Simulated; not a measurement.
# Cs2SnI6 (Fm-3m): G0W0 under other settings

Aim: change settings of a G0W0 run on Cs2SnI6 (Fm-3m) and see what moves.

Main program and level: unnamed code; G0W0 on PBE, plane waves, PAW.

## (1) The structure

The structure is cubic, space group Fm-3m (No. 225). The conventional cell has a = 11.628 Å, b = 11.628 Å, c = 11.628 Å, α = 90.00°, β = 90.00°, γ = 90.00°. Nearest to Cs lie 12 I at 4.11 Å. Nearest to Sn lie 6 I at 2.85 Å. Nearest to I lie 1 Sn at 2.85 Å and 4 Cs at 4.11 Å. Farther neighbours and most contacts between anions are not listed.

The cell and positions come from the Crystallography Open Database and are kept as given unless a step says otherwise. Spin-orbit coupling is left out unless a step names it. The default PAW set here is soft_2. Its files were made with PBE.

## (2) The base run: 2×2×2 mesh, 1029 empty bands, screening to 110 eV

G0W0 replaces the xc potential by the self-energy, built once from these orbitals. Only a window of levels is corrected, while the sums run over the empty bands that the input names.

Contents of input.yaml:

```yaml
crystal:
  lattice:
    - [0.0, 5.8138, 5.8138]
    - [5.8138, 0.0, 5.8138]
    - [5.8138, 5.8138, 0.0]
  atoms:
    - { symbol: Cs, position: [0.25, 0.25, 0.25] }
    - { symbol: Cs, position: [0.75, 0.75, 0.75] }
    - { symbol: Sn, position: [0.0, 0.0, 0.0] }
    - { symbol: I, position: [0.75464, 0.24536, 0.24536] }
    - { symbol: I, position: [0.24536, 0.75464, 0.24536] }
    - { symbol: I, position: [0.24536, 0.75464, 0.75464] }
    - { symbol: I, position: [0.75464, 0.24536, 0.75464] }
    - { symbol: I, position: [0.24536, 0.24536, 0.75464] }
    - { symbol: I, position: [0.75464, 0.75464, 0.24536] }
kpoints:
  mp_grid: { grid: [2, 2, 2] }
hamiltonian:
  xc: pbe
scf:
  occupations: { method: fixed }
gw:
  n_empty_bands: 1029
  ecut_chi: 110.0
  qp_bands: [v3, c3]
  qp_kpoints: band_edges
  screening: { model: contour_deformation }
```

On the command line:

```console
dft run input.yaml --threads 3 --pin off --max-ram 64512MiB --backend cuda --events-out ev --progress --plain --runs-dir out --devices 1 --max-vram 24GiB  # rebuilt from the run's record
```

Numbers of over 12 decimals in the logs are rounded to 6 here.

Log:

```text
GPUs: using 1 of 1 available (devices: 1).
Engine: dft, x86_64-unknown-linux-gnu
Pseudopotentials: kind: paw
Pseudopotential: Cs, paw, valence charge 9, recommended cutoff 420 eV (normal), Cs.paw
Pseudopotential: Sn, paw, valence charge 14, recommended cutoff 420 eV (normal), Sn.paw
Pseudopotential: I, paw, valence charge 17, recommended cutoff 420 eV (normal), I.paw
Functional definition: PBE
  parameter kappa = 0.804
  parameter beta = 0.066725
  exchange = pbe_x(kappa = kappa, mu = beta*pi^2/3)
  correlation = pbe_c(beta = beta)
device memory: the entry about to start is reckoned to put 4.9 GiB on a device that reports 70.2 GiB free (of which the cap on the GPU budget leaves the run 24.0 GiB)
GPU FFT provider: cuFFT
GPU libraries: cuBLAS 13.8.2, cuFFT 12.4.0, cuSOLVER 12.3.4
Crystal: 9 atoms, lattice volume = 393.016 Å³
Basis set: ecut = 420 eV, 7727 PW (Γ)
Bands: 81, of which v1, the nominal top of the filled ones, is band 67 counted from 1 (66 counted from 0)
Symmetry: 48 space group operations
Space group: Fm-3m (ITA 225), of the structure as read, at distance tolerance 7.3e-5 Å
k-points: 3 of 8
Non-local potential: Cs, projectors of the file, l = 0: 3, l = 1: 2, l = 2: 2, l = 3: 2
Non-local potential: Sn, projectors of the file, l = 0: 2, l = 1: 2, l = 2: 2, l = 3: 2
Non-local potential: I, projectors of the file, l = 0: 2, l = 1: 2, l = 2: 2, l = 3: 2
PAW form: soft (Blöchl's): semilocal exchange-correlation on the pseudo side does not see the compensation charge
PAW one-centre angular grid: Cs, 194 points (default); XC on 64 Gauss nodes
PAW one-centre angular grid: Sn, 590 points (default); XC on 64 Gauss nodes
PAW one-centre angular grid: I, 590 points (default); XC on 64 Gauss nodes
Initial density: superposition of atomic densities (neutral atoms: chi_scale 0, normalization atom), corrected by the library's trained network
Initial wavefunctions: pseudopotential atomic-orbital guess
GPU buffer pool allocated for 216000 grid points (all kernels)
GPU transforms: local potential and band sums: pruned to the plane-wave sphere, on 54×60×60
Functional: x = pbe(κ = 0.804, μ = 0.219515), c = pbe(β = 0.066725)
SCF iter   1: F=—  HF=-62451.184720 eV  |F-HF|=—  |Δ(HF+E_count)|=         —  Δρ=1.01e-3  dr2=6.95e-3  ethr=1.77e-3  ⟨swp⟩=6.0  Hψ=830  notcnv=0  defer=32
preconditioner: auto → Resta (q_TF=auto, 2.280 Å⁻¹)  ε∞=3.0  [insulator: Δε(μ)=0.173 eV  Ē_g=10.157 eV  n_scr=64 (ndim 8)  ℏωp=14.5 eV  f_vac=0.063  ε∞_Penn≈3.0]
SCF iter   2: F=—  HF=-62451.183735 eV  |F-HF|=—  |Δ(HF+E_count)|=   9.84e-4  Δρ=5.28e-4  dr2=2.20e-3  ethr=5.18e-6  ⟨swp⟩=3.0  Hψ=526  notcnv=0  defer=33
SCF iter   3: F=—  HF=-62451.183655 eV  |F-HF|=—  |Δ(HF+E_count)|=   8.02e-5  Δρ=2.62e-4  dr2=5.64e-4  ethr=1.64e-6  ⟨swp⟩=2.7  Hψ=379  notcnv=0  defer=33
[...]
E_local      = -15393.346087  (includes V_loc(G=0)·N_el)
  E_nonlocal   = -515.021645
  E_hartree    = 7872.837157
  E_xc         = -1498.969820
  E_vxc        = -1120.068205  (∫ρ·V_xc dr)
  E_paw        = -43172.479153  (= ΣΔE_a)
  E_vpaw       = -2904.108321  (= ΣTr[D̂ρ^β])
  E_aug_tail   = -0.000127  (compensation charges beyond the density's cutoff)
  E_ewald      = -11351.405722
  E_smearing   = -0.000000  (= −TS)
  E_closure    = 0.000000  (closes the sum)
  Σ components = -62451.183874   (vs F -62451.183874, Δ=0.00e0)
--- Band table (eV) ---
  k-point 0: bands = [... 63 lower, 4.2137, 4.6906, 4.6906, 4.6906, 4.8331, 8.7208, 8.7208, 8.7208, ... 10 higher]
  k-point 1: bands = [... 63 lower, 4.2234, 4.3105, 4.4010, 4.4010, 5.8138, 8.1724, 9.8307, 9.8307, ... 10 higher]
  k-point 2: bands = [... 63 lower, 3.9764, 3.9764, 4.0498, 4.6622, 6.1632, 9.2347, 9.2347, 9.4026, ... 10 higher]
--- G₀W₀: contour deformation, 9 samples at zero and on the imaginary axis and 2 off it, 8 q-points, 1029 empty bands' worth ---
  eigenvalues of the whole cell's RPA ε∞ on this k-mesh (on a slab, of 1 + 4πα/V) = 11.5350, 11.5350, 11.5350; static W/v taken at q = 0 is 0.086693
  bands read: the sum over 1096 bands ends inside a degenerate multiplet in 1 slot, whose members it reads at an even weight; the widest, k=0: bands 1095 to 1097 (counted from 1) at 2/3 each
  gw.qp_kpoints: band_edges: 3 of 3 stored k-points solved, in 1 pass; an edge of the gap read off the rows below is read off those points alone
  `?` marks the rows in doubt; gw_qp.tsv's column doubts and the gw_qp event give each row's grounds
    ik  band        ε_KS         Σx   Σc(E_QP)       V_xc       Z   E_QP_lin       E_QP  E_QP is
     0    65      4.6906   -17.8746     2.3393   -14.8734  0.6663     3.8642     4.0288  root ?
     0    66      4.6906   -17.8746     2.3393   -14.8734  0.6663     3.8642     4.0288  root ?
     0    67      4.6906   -17.8746     2.3393   -14.8734  0.6663     3.8642     4.0288  root ?
     0    68      4.8331   -10.3356    -2.8681   -13.3544  0.6779     4.9868     4.9838  root
     0    69      8.7208    -7.6863    -3.9943   -11.9487  0.6871     9.0015     8.9889  root
     0    70      8.7208    -7.6863    -3.9943   -11.9487  0.6871     9.0015     8.9889  root
     1    65      4.3105   -17.4820     2.4693   -14.3359  0.6636     3.4513     3.6336  root ?
     1    66      4.4010   -17.6051     2.2005   -14.7741  0.6625     3.6328     3.7705  root ?
     1    67      4.4010   -17.6051     2.2005   -14.7741  0.6625     3.6328     3.7705  root ?
     1    68      5.8138   -11.1615    -3.1309   -14.5281  0.6790     6.0583     6.0495  root
     1    69      8.1724    -7.2784    -3.8678   -11.3383  0.6931     8.3703     8.3645  root
     1    70      9.8307    -9.1409    -4.4787   -13.9892  0.6624    10.2291    10.2002  root
     2    65      3.9764   -17.1778     2.4205   -14.1005  0.6548     3.1614     3.3197  root ?
     2    66      4.0498   -17.4769     1.7879   -15.1696  0.6566     3.4546     3.5304  root
     2    67      4.6622   -17.7846     2.3323   -14.7907  0.6662     3.8365     4.0007  root ?
     2    68      6.1632   -11.6869    -3.2347   -15.1930  0.6759     6.4472     6.4346  root
     2    69      9.2347    -8.1777    -4.2209   -12.7020  0.6749     9.5554     9.5381  root
     2    70      9.2347    -8.1777    -4.2209   -12.7020  0.6749     9.5554     9.5381  root
[key lines of the parts left out:]
SCF converged after 7 iterations
Free energy (F): -62451.183874 eV
Fermi energy:    4.690646 eV
```

Elapsed: 10 s, on 1 × NVIDIA H100 80GB HBM3 (shared by 3 runs) with 3 threads of AMD EPYC 7R13 (Zen 3), shared host; peak memory 2.6 GiB; 17 s of CPU time.

Numbers from this step:

```
bands summed                                 : 1096
RPA ε∞ on this mesh (eigenvalues)            : 11.53, 11.53, 11.53
plane waves in the screening matrix          : 965
q-points in the mesh                         : 8
G0W0 gap on the mesh                         : 0.9551 eV
k of the valence top                         : 0, 0, 0
k of the conduction bottom                   : 0, 0, 0
starting gap on the mesh                     : 0.1424 eV
Z at the valence top                         : 0.6663
Z at the conduction bottom                   : 0.6779
least direct G0W0 gap on the computed points : 0.9551 eV
```

The gap on the mesh goes from 0.14 eV to 0.96 eV, a correction of +0.81 eV. The program marks an edge row as in doubt. Between the two edge states, bare exchange in place of the xc potential would open the gap by 6.02 eV, and correlation takes back 5.21 eV.

## (3) Variant: wider window of levels

input.yaml: that of step 2 with these lines changed.

```diff
@@ -22,6 +22,6 @@
 gw:
-  n_empty_bands: 1029
-  ecut_chi: 110.0
-  qp_bands: [v3, c3]
-  qp_kpoints: band_edges
+  n_empty_bands: 892
+  ecut_chi: 100
+  qp_bands: [v8, c6]
+  qp_kpoints: [[0, 0, 0]]
   screening: { model: contour_deformation }
```

Log:

```text
GPUs: using 1 of 1 available (devices: 1).
[...]
GPU FFT provider: cuFFT
GPU libraries: cuBLAS 13.8.2, cuFFT 12.4.0, cuSOLVER 12.3.4
Crystal: 9 atoms, lattice volume = 393.016 Å³
Basis set: ecut = 420 eV, 7727 PW (Γ)
Bands: 81, of which v1, the nominal top of the filled ones, is band 67 counted from 1 (66 counted from 0)
[... 1 set-up line as in the run before ...]
[...]
k-points: 3 of 8
[...]
GPU buffer pool allocated for 216000 grid points (all kernels)
[...]
SCF iter   1: F=—  HF=-62451.184720 eV  |F-HF|=—  |Δ(HF+E_count)|=         —  Δρ=1.01e-3  dr2=6.95e-3  ethr=1.77e-3  ⟨swp⟩=6.0  Hψ=830  notcnv=0  defer=32
[...]
SCF iter   7: F=-62451.183874 eV  HF=-62451.183874 eV  |F-HF|=1.14e-8  |Δ(HF+E_count)|=   6.54e-7  Δρ=4.15e-6  dr2=7.59e-8  ethr=7.46e-11  ⟨swp⟩=16.0  Hψ=1631  notcnv=0
SCF 1 converged in 7 iterations: F = -62451.183874 eV  dr2 = 7.59e-8
[...]
NSCF: frozen V_eff on 3 k-points
[...]
G₀W₀ screening: q 1/3
[... further progress lines ...]
[...]
SCF converged after 7 iterations
Free energy (F): -62451.183874 eV
[...]
Internal energy: -62451.183874 eV  (E = F + TS)
E sigma→0 (E₀):  -62451.183874 eV
Fermi energy:    4.690646 eV
[...]
--- Band table (eV) ---
  k-point 0: bands = [... 63 lower, 4.2137, 4.6906, 4.6906, 4.6906, 4.8331, 8.7208, 8.7208, 8.7208, ... 10 higher]
  k-point 1: bands = [... 63 lower, 4.2234, 4.3105, 4.4010, 4.4010, 5.8138, 8.1724, 9.8307, 9.8307, ... 10 higher]
  k-point 2: bands = [... 63 lower, 3.9764, 3.9764, 4.0498, 4.6622, 6.1632, 9.2347, 9.2347, 9.4026, ... 10 higher]
[...]
0    60      4.0655   -17.5382     1.8338   -15.2108  0.6597     3.5081     3.5718  root
     0    61      4.0655   -17.5382     1.8338   -15.2108  0.6597     3.5081     3.5718  root
     0    62      4.2137   -17.5596     2.3194   -14.6170  0.6610     3.4615     3.5904  root ?
     0    63      4.2137   -17.5596     2.3194   -14.6170  0.6610     3.4615     3.5904  root ?
     0    64      4.2137   -17.5596     2.3194   -14.6170  0.6610     3.4615     3.5904  root ?
     0    65      4.6906   -17.8746     2.3610   -14.8734  0.6666     3.9051     4.0504  root ?
     0    66      4.6906   -17.8746     2.3610   -14.8734  0.6666     3.9051     4.0504  root ?
     0    67      4.6906   -17.8746     2.3610   -14.8734  0.6666     3.9051     4.0504  root ?
     0    68      4.8331   -10.3356    -2.8365   -13.3544  0.6781     5.0199     5.0154  root
     0    69      8.7208    -7.6863    -3.9686   -11.9487  0.6873     9.0302     9.0146  root
     0    70      8.7208    -7.6863    -3.9686   -11.9487  0.6873     9.0302     9.0146  root
     0    71      8.7208    -7.6863    -3.9686   -11.9487  0.6873     9.0302     9.0146  root
     0    72      8.8348    -4.6074    -3.7053    -8.4287  0.7135     8.9527     8.9508  root
     0    73      9.2285    -3.8945    -3.5814    -7.5950  0.7122     9.3496     9.3476  root
```

Run time: 8.8 s. Hardware: 1 × NVIDIA H100 80GB HBM3 (shared by 3 runs) with 3 threads; peak memory 2.2 GiB.

Absolute levels on the run's own zero. QP, by row:

```
k index  band  KS (eV)  Sigma_x (eV)  Sigma_c (eV)  Vxc (eV)       Z  QP linearised (eV)  QP (eV)  source                        doubts
      0    60    4.066        -17.54         1.834    -15.21  0.6597               3.508    3.572    root                              
      0    61    4.066        -17.54         1.834    -15.21  0.6597               3.508    3.572    root                              
      0    62    4.214        -17.56         2.319    -14.62   0.661               3.462     3.59    root  energies_apart,sigma_c_rises
      0    63    4.214        -17.56         2.319    -14.62   0.661               3.462     3.59    root  energies_apart,sigma_c_rises
      0    64    4.214        -17.56         2.319    -14.62   0.661               3.462     3.59    root  energies_apart,sigma_c_rises
      0    65    4.691        -17.87         2.361    -14.87  0.6666               3.905     4.05    root  energies_apart,sigma_c_rises
      0    66    4.691        -17.87         2.361    -14.87  0.6666               3.905     4.05    root  energies_apart,sigma_c_rises
      0    67    4.691        -17.87         2.361    -14.87  0.6666               3.905     4.05    root  energies_apart,sigma_c_rises
      0    68    4.833        -10.34        -2.837    -13.35  0.6781                5.02    5.015    root                              
      0    69    8.721        -7.686        -3.969    -11.95  0.6873                9.03    9.015    root                              
      0    70    8.721        -7.686        -3.969    -11.95  0.6873                9.03    9.015    root                              
      0    71    8.721        -7.686        -3.969    -11.95  0.6873                9.03    9.015    root                              
      0    72    8.835        -4.607        -3.705    -8.429  0.7135               8.953    8.951    root                              
      0    73    9.229        -3.894        -3.581    -7.595  0.7122                9.35    9.348    root
```

Against the base:

```
              setting        base      variant
          empty bands        1029          892
screening cutoff (eV)       110.0          100
         levels asked    v3 to c3     v8 to c6
         points asked  band edges  [[0, 0, 0]]
```

## (4) Results

```json
{
 "base": "0.96 eV, 10 s",
 "wider window of levels": "direct gap at the listed points 0.96 eV, 8.8 s"
}
```

What this shows: Wider window of levels: only the listed points were computed; the least direct gap there is 0.96 eV, with empty bands, screening cutoff, levels asked and points asked changed against the base. All runs here use a coarse mesh and modest cutoffs; they test settings and are not final values. The 2×2×2 mesh is coarse for this cell (its supercell is 16 Å along the shortest edge). The RPA ε∞ on it, from the PBE start, is 11.53; such meshes misread the long-range screening, most where the gap is narrow. The many-body steps are scalar-relativistic: spin-orbit coupling is not in them. The program marks a band-edge row as in doubt, so the gap is less sure than its digits.

[Paths, hosts, dates, memory and timing lines, banners, echoed tables and standing remarks are left out of the program output.]

[Logs are printed without paths, hosts, clocks, repeated set-up lines and the standing remarks that a program may print on its own settings, such as how far it seeks lower states.]

[Runs of the session that timed out or met a known fault of the program may be left out.]

[Cells called generated may have been cut or substituted from an entry of the Crystallography Open Database or the Materials Project.]

[Hosts, paths, dates, database ids (printed as entryN), source tags and the programs' standing remarks are cut or masked in the printed files.]
